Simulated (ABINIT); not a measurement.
Related calculations, starting from CdS (Hawleyite).

```
Cd S
1.0
     0.00000    2.91650    2.91650
     2.91650    0.00000    2.91650
     2.91650    2.91650    0.00000
Cd S
1 1
Cartesian
  0.0000 0.0000 0.0000
  1.4582 1.4583 1.4582
```

The cell and positions come from the Crystallography Open Database and are kept as given unless a step says otherwise.

One G0W0 run on LDA (4×4×4 mesh, 285 bands, screening to 244.9 eV, Godby-Needs plasmon pole) corrected all points of the mesh. The rows give the highest filled level at some of them and its correction, each set counted from its own valence top. Program: ABINIT 10.8.3.

```csv
k point,LDA level (eV),correction (eV)
"(-0.250, 0.500, 0.250)",-2.242,-0.013
"(0.500, 0.500, 0.000)",-1.921,-0.001
"(0.500, 0.250, 0.000)",-1.378,0.004
"(0.250, 0.250, 0.000)",-1.046,0.014
"(0.250, 0.000, 0.000)",-0.4068,0.005
Γ,0,0.000
```

Fit the values against the LDA level by a straight line and predict the withheld point, (-0.250, 0.250, 0.000) (LDA level = -0.7875). How good is the prediction?

Least squares: the means are x = -1.166 and y = 0.001 eV; Σ(x − x̄)(y − ȳ) = 0.01901 and Σ(x − x̄)² = 3.723, so the slope is 0.005107.

correction: 0.007 +0.00511 x eV, with an r.m.s. residual of 0.007 eV. It predicts 0.003 eV; the run gave 0.004 eV, a miss of +0.001 eV, 4 % of the range of the series. The prediction is good.

A rigid shift has slope zero. Here the highest filled band is stretched by 0.5 %, and over these points the correction spans 0.03 eV.

Limits: not at the basis limit; no spin-orbit coupling; coarse k mesh.

Wall times in the study that this comes from, which may hold more runs than are used here (ABINIT, LDA, CdS, 2 atoms, cutoff 47 Ha), all on 4 MPI ranks of Arm Neoverse V1, shared host:

| run | k-mesh | bands | screening cutoff | frequencies | wall time |
| --- | --- | --- | --- | --- | --- |
| SCF | 6×6×6 | – | – | – | 22 s |
| states at fixed density | 4×4×4 | 313 | – | – | 4.1 min |
| screening | 4×4×4 | 285 | 9 Ha | plasmon pole | 3.4 min |
| G0W0 self-energy | 4×4×4 | 285 | 9 Ha | plasmon pole | 27 min |

Each time is that of one step. Some steps read the files of earlier runs, which need not all be listed here.

[Paths, hosts, dates, memory and timing lines, banners, echoed tables and standing remarks are left out of the program output.]

[Logs are printed without paths, hosts, clocks, repeated set-up lines and the standing remarks that a program may print on its own settings, such as how far it seeks lower states.]

[Runs of the session that timed out or met a known fault of the program may be left out.]

[Hosts, paths, dates, database ids (printed as entryN), source tags and the programs' standing remarks are cut or masked in the printed files.]

[G0W0 gaps are taken among the corrected bands and points alone; a level outside them can change the order at an edge.]

[Where the unnamed code stands beside ABINIT at settings called matched, ABINIT's density can come from a denser mesh and the files from another edition; pairs whose starting gaps differed by over 0.03 eV were left out, so agreement reads better than it is.]
